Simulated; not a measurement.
# Collinear magnetic orders of RbFeF3, part 2 of 2

Aim: find out whether RbFeF3 carries moments, and which collinear order costs least.

Plane-wave spin-polarised DFT; first run at PBE with U = 4.5 eV on Fe d; each input names its own settings.

So far, largest site moment (μB): step 2 (start 1: ferro +) 3.50; step 3 (start 2: antiferro q=(1/2,1/2,1/2) +−) 3.48.

## (4) Start 3: antiferro q=(0,0,1/2) +−

Level of this step: PBE with U = 4.5 eV on Fe d; plane-wave spin-polarised DFT, collinear, PAW, self-consistent single point; PAW set soft_1.

A self-consistent run from these starting moments shows which magnetic state they lead to.

The shells start from the occupation matrices of the lowest run so far, in the hope that the orders share one orbital state.

This order needs a doubled cell of 10 atoms.

This run holds the same structure in another cell (a 8.441 → 4.221 Å, b 5.969 → 4.221 Å, c 5.969 → 8.441 Å, α 60.0 → 90.0°, β 45.0 → 90.0°, γ 45.0 → 90.0°).

The input, input.yaml:

```yaml
crystal:
  lattice:
    - [4.220695, 0.0, 0.0]
    - [0.0, 4.220695, 0.0]
    - [0.0, 0.0, 8.44139]
  atoms:
    - { symbol: Rb, position: [0.0, 0.0, 0.0] }
    - { symbol: Rb, position: [0.0, 0.0, 0.5] }
    - { symbol: Fe, position: [0.5, 0.5, 0.25], spin: 4.0 }
    - { symbol: Fe, position: [0.5, 0.5, 0.75], spin: -4.0 }
    - { symbol: F, position: [0.0, 0.5, 0.25] }
    - { symbol: F, position: [0.0, 0.5, 0.75] }
    - { symbol: F, position: [0.5, 0.0, 0.25] }
    - { symbol: F, position: [0.5, 0.0, 0.75] }
    - { symbol: F, position: [0.5, 0.5, 0.0] }
    - { symbol: F, position: [0.5, 0.5, 0.5] }
magnetization:
  spin_polarized: true
kpoints:
  mp_grid: { grid: [6, 6, 3] }
hamiltonian:
  xc: pbe
  hubbard:
    occupation_matrices:
      a1_more:
        matrix:
          - [0.9953, 0.0, 0.0, 0.0, 0.0]
          - [0.0, 0.998, 0.0, 0.0, 0.0]
          - [0.0, 0.0, 0.998, 0.0, 0.0]
          - [0.0, 0.0, 0.0, 0.9953, 0.0]
          - [0.0, 0.0, 0.0, 0.0, 0.998]
      a1_less:
        matrix:
          - [0.0839, 0.0026, 0.0, -0.003, 0.0]
          - [0.0026, 0.0274, 0.0, 0.0044, 0.0]
          - [0.0, 0.0, 0.5121, 0.0, -0.4842]
          - [-0.003, 0.0044, 0.0, 0.0805, 0.0]
          - [0.0, 0.0, -0.4842, 0.0, 0.5121]
    sites:
      - { site: 2, l: d, u_eff: 4.5, starting_ns: [{ spin: up, occupation_matrix: a1_more }, { spin: down, occupation_matrix: a1_less }] }
      - { site: 3, l: d, u_eff: 4.5, starting_ns: [{ spin: up, occupation_matrix: a1_less }, { spin: down, occupation_matrix: a1_more }] }
    projectors: ortho-atomic
  pseudopotentials: { kind: paw, paw: { folder: soft_1 } }
scf:
  occupations: { method: fermi_dirac, width: 0.05 }
  lower_state_search: "off"
checkpoint:
  write: ground.run
  compress: false
  write_wavefunctions: false
  write_every: 100000
```

Command:

```
$ dft run input.yaml --threads 4 --pin off --max-ram 8192MiB --backend cpu --events-out ev --progress --plain --runs-dir out
```

Numbers of over 12 decimals in the logs are rounded to 6 here.

The log of the run:

```text
[...]
Crystal: 10 atoms, lattice volume = 150.377 Å³
Basis set: ecut = 420 eV, 2881 PW (Γ)
Bands: 60, of which v1, the nominal top of the filled ones, is band 46 counted from 1 (45 counted from 0)
Symmetry: 4 space group operations
k-points: 40 of 108
[...]
Starting moments: Σ|m| = 8 μB on 2 of 10 sites
[...]
Free energy (F): -20350.788518 eV
[...]
Internal energy: -20350.788518 eV  (E = F + TS)
E sigma→0 (E₀):  -20350.788518 eV
Fermi energy:    7.666266 eV
[...]
--- Specified on-site occupations, and those of the state reported ---
  electrons in the specified blocks: 12.4012 specified, 12.3926 found
[...]
Occupation matrices written to <dir>
[key lines of the parts left out:]
SCF converged after 19 iterations
Magnetization: 0.0000 μB (46.0000 up, 46.0000 down)
```

Wall time 16 s (4 threads of Intel Xeon Platinum 8259CL at 2.50GHz (Skylake/Cascade Lake), shared host); peak memory 0.94 GiB; 57 s of CPU time.

Site moment by atom:

```
atom  site moment (μB)
 Rb1              0.00
 Rb2              0.00
 Fe3              3.50
 Fe4             -3.50
  F5              0.05
  F6             -0.05
  F7              0.04
  F8             -0.04
  F9              0.00
 F10              0.00
```

The run ends antiferromagnetic, with moments up to 3.50 μB, 2.25 meV an atom below the first run in free energy.

## (5) Run 4 (antiferro q=(0,1/2,1/2) +−)

The density is converged from the given moments; the state reached depends on that start.

To compare like with like, the orbital state of the lowest run so far is carried over.

This order needs a doubled cell of 10 atoms.

This run holds the same structure in another cell (b 4.221 → 8.441 Å, c 8.441 → 5.969 Å, α 90.0 → 45.0°).

input.yaml, the sections that differ from step 4:

```yaml
crystal:
  lattice:
    - [4.220695, 0.0, 0.0]
    - [0.0, 8.44139, 0.0]
    - [0.0, 4.220695, 4.220695]
  atoms:
    - { symbol: Rb, position: [0.0, 0.0, 0.0] }
    - { symbol: Rb, position: [0.0, 0.5, 0.0] }
    - { symbol: Fe, position: [0.5, 0.0, 0.5], spin: 4.0 }
    - { symbol: Fe, position: [0.5, 0.5, 0.5], spin: -4.0 }
    - { symbol: F, position: [0.0, 0.0, 0.5] }
    - { symbol: F, position: [0.0, 0.5, 0.5] }
    - { symbol: F, position: [0.5, 0.75, 0.5] }
    - { symbol: F, position: [0.5, 0.25, 0.5] }
    - { symbol: F, position: [0.5, 0.25, 0.0] }
    - { symbol: F, position: [0.5, 0.75, 0.0] }
kpoints:
  mp_grid: { grid: [6, 3, 6] }
# magnetization, hamiltonian, scf, checkpoint: as in step 4
```

The log of the run:

```text
[...]
Crystal: 10 atoms, lattice volume = 150.377 Å³
Basis set: ecut = 420 eV, 2911 PW (Γ)
Bands: 60, of which v1, the nominal top of the filled ones, is band 46 counted from 1 (45 counted from 0)
Symmetry: 4 space group operations
k-points: 40 of 108
[...]
Starting moments: Σ|m| = 8 μB on 2 of 10 sites
[...]
Free energy (F): -20350.810028 eV
[...]
Internal energy: -20350.810028 eV  (E = F + TS)
E sigma→0 (E₀):  -20350.810028 eV
Fermi energy:    7.617982 eV
[...]
--- Specified on-site occupations, and those of the state reported ---
  electrons in the specified blocks: 12.4012 specified, 12.4002 found
[...]
Occupation matrices written to <dir>
[key lines of the parts left out:]
SCF converged after 18 iterations
Magnetization: 0.0000 μB (46.0000 up, 46.0000 down)
```

It took 14 s on 4 threads; peak memory 0.97 GiB; 50 s of CPU time.

The run ends antiferromagnetic, with moments up to 3.49 μB, 4.40 meV an atom below the first run in free energy.

## (6) Run 5 (ferro +)

The same order again, its shells started from the orbital state of the lowest run.

The input, input.yaml:

```yaml
crystal:
  lattice:
    - [4.220695, 0.0, 0.0]
    - [0.0, 4.220695, 0.0]
    - [0.0, 0.0, 4.220695]
  atoms:
    - { symbol: Rb, position: [0.0, 0.0, 0.0] }
    - { symbol: Fe, position: [0.5, 0.5, 0.5], spin: 4.0 }
    - { symbol: F, position: [0.0, 0.5, 0.5] }
    - { symbol: F, position: [0.5, 0.0, 0.5] }
    - { symbol: F, position: [0.5, 0.5, 0.0] }
magnetization:
  spin_polarized: true
kpoints:
  mp_grid: { grid: [6, 6, 6] }
hamiltonian:
  xc: pbe
  hubbard:
    occupation_matrices:
      a1_more:
        matrix:
          - [0.9953, 0.0, 0.0, 0.0, 0.0]
          - [0.0, 0.998, 0.0, 0.0, 0.0]
          - [0.0, 0.0, 0.998, 0.0, 0.0]
          - [0.0, 0.0, 0.0, 0.9953, 0.0]
          - [0.0, 0.0, 0.0, 0.0, 0.998]
      a1_less:
        matrix:
          - [0.0839, 0.0026, 0.0, -0.003, 0.0]
          - [0.0026, 0.0274, 0.0, 0.0044, 0.0]
          - [0.0, 0.0, 0.5121, 0.0, -0.4842]
          - [-0.003, 0.0044, 0.0, 0.0805, 0.0]
          - [0.0, 0.0, -0.4842, 0.0, 0.5121]
    sites:
      - { site: 1, l: d, u_eff: 4.5, starting_ns: [{ spin: up, occupation_matrix: a1_more }, { spin: down, occupation_matrix: a1_less }] }
    projectors: ortho-atomic
  pseudopotentials: { kind: paw, paw: { folder: soft_1 } }
scf:
  occupations: { method: fermi_dirac, width: 0.05 }
  lower_state_search: "off"
checkpoint:
  write: ground.run
  compress: false
  write_wavefunctions: false
  write_every: 100000
```

The log of the run:

```text
[...]
Crystal: 5 atoms, lattice volume = 75.189 Å³
Basis set: ecut = 420 eV, 1419 PW (Γ)
Bands: 30, of which v1, the nominal top of the filled ones, is band 23 counted from 1 (22 counted from 0)
Symmetry: 4 space group operations
k-points: 80 of 216
[...]
Starting moments: Σ|m| = 4 μB on 1 of 5 sites
[...]
Free energy (F): -10175.383009 eV
[...]
Internal energy: -10175.383009 eV  (E = F + TS)
E sigma→0 (E₀):  -10175.383009 eV
Fermi energy:    7.571877 eV
[...]
--- Specified on-site occupations, and those of the state reported ---
  electrons in the specified blocks: 6.2006 specified, 6.1921 found
[...]
Occupation matrices written to <dir>
[key lines of the parts left out:]
SCF converged after 13 iterations
Magnetization: 4.0000 μB (25.0000 up, 21.0000 down)
```

It took 10 s on 4 threads; peak memory 0.64 GiB; 37 s of CPU time.

The run ends ferromagnetic, with moments up to 3.50 μB.

It ends on the same state as the earlier run of this order.

## (7) Ranking

Lowest of the starts tried; no proof of the ground state. Ranking, by row:

```
                 typed order        final state  order kept  energy over the lowest (meV an atom)  energy (meV a magnetic atom)  largest moment (μB)  net moment (μB a cell)  atoms
antiferro q=(1/2,1/2,1/2) +-  antiferromagnetic         yes                                     0                             0                3.483                       0     10
  antiferro q=(0,1/2,1/2) +-  antiferromagnetic         yes                                 1.962                          9.81                 3.49                       0     10
    antiferro q=(0,0,1/2) +-  antiferromagnetic         yes                                 4.113                         20.57                3.497                       0     10
                     ferro +      ferromagnetic         yes                                 6.363                         31.82                3.504                       4      5
```

## (8) Do the couplings give these energies?

Couplings from a run on the lowest state (constrained moments), the nearest shells, then any above a tenth of the largest J:

```
 pair  distance (Å)  mean J (meV)  range within the shell (meV)
Fe–Fe          4.22         -2.73                         0.081
Fe–Fe          5.97       -0.0308                        0.0069
Fe–Fe          7.31       -7.8e-4                             0
Fe–Fe          8.44        0.0154                             0
Fe–Fe          9.44        1.7e-4                             0
```

With E = −Σ J e·e over ordered pairs, summed pair by pair out to 10.34 Å, the orders cost (meV a magnetic atom):

```
                 typed order  self-consistent  from the couplings
antiferro q=(1/2,1/2,1/2) +-              0.0                 0.0
  antiferro q=(0,1/2,1/2) +-              9.8                10.5
    antiferro q=(0,0,1/2) +-             20.6                21.3
                     ferro +             31.8                32.8
```

## (9) Results

| Quantity | Value |
| --- | --- |
| lowest state found | antiferromagnetic (typed antiferro q=(1/2,1/2,1/2) +−) |
| largest site moment in that state | 3.48 μB |
| net moment a cell in that state | 0 μB |
| next state | antiferromagnetic, 9.81 meV a magnetic atom higher |

Of the runs that finished, the antiferromagnetic state from the start «antiferro q=(1/2,1/2,1/2) +−» lies lowest, with moments up to 3.48 μB, 9.8 meV a magnetic atom below the next, another antiferromagnetic state. The moments on Fe change by no more than 1 % between the orders, so they keep their size. The couplings rank the orders as the self-consistent runs do; the largest miss is 0.965 meV, on an order at 31.8 meV.

What this leaves open: Only 4 distinct end states were reached, which is no proof of the ground state: further patterns and wavevectors are not in the ranking. The cell is a computed entry of a database, at its computed volume; whether it is the phase that this substance takes at low temperature was not checked, so the results belong to this structure alone. The program's own search for lower states was off in the run that this rests on.

[Logs and program files are shortened in this print: banners, set-up blocks, solver, clock and traceback lines can be left out without a mark of their own.]

[Logs are printed without paths, hosts, clocks, repeated set-up lines and the standing remarks that a program may print on its own settings, such as how far it seeks lower states.]

[Hosts, paths, dates, database ids (printed as entryN), source tags and the programs' standing remarks are cut or masked in the printed files.]

[Where a cell is said to come from a database of computed structures, the database is the Materials Project.]
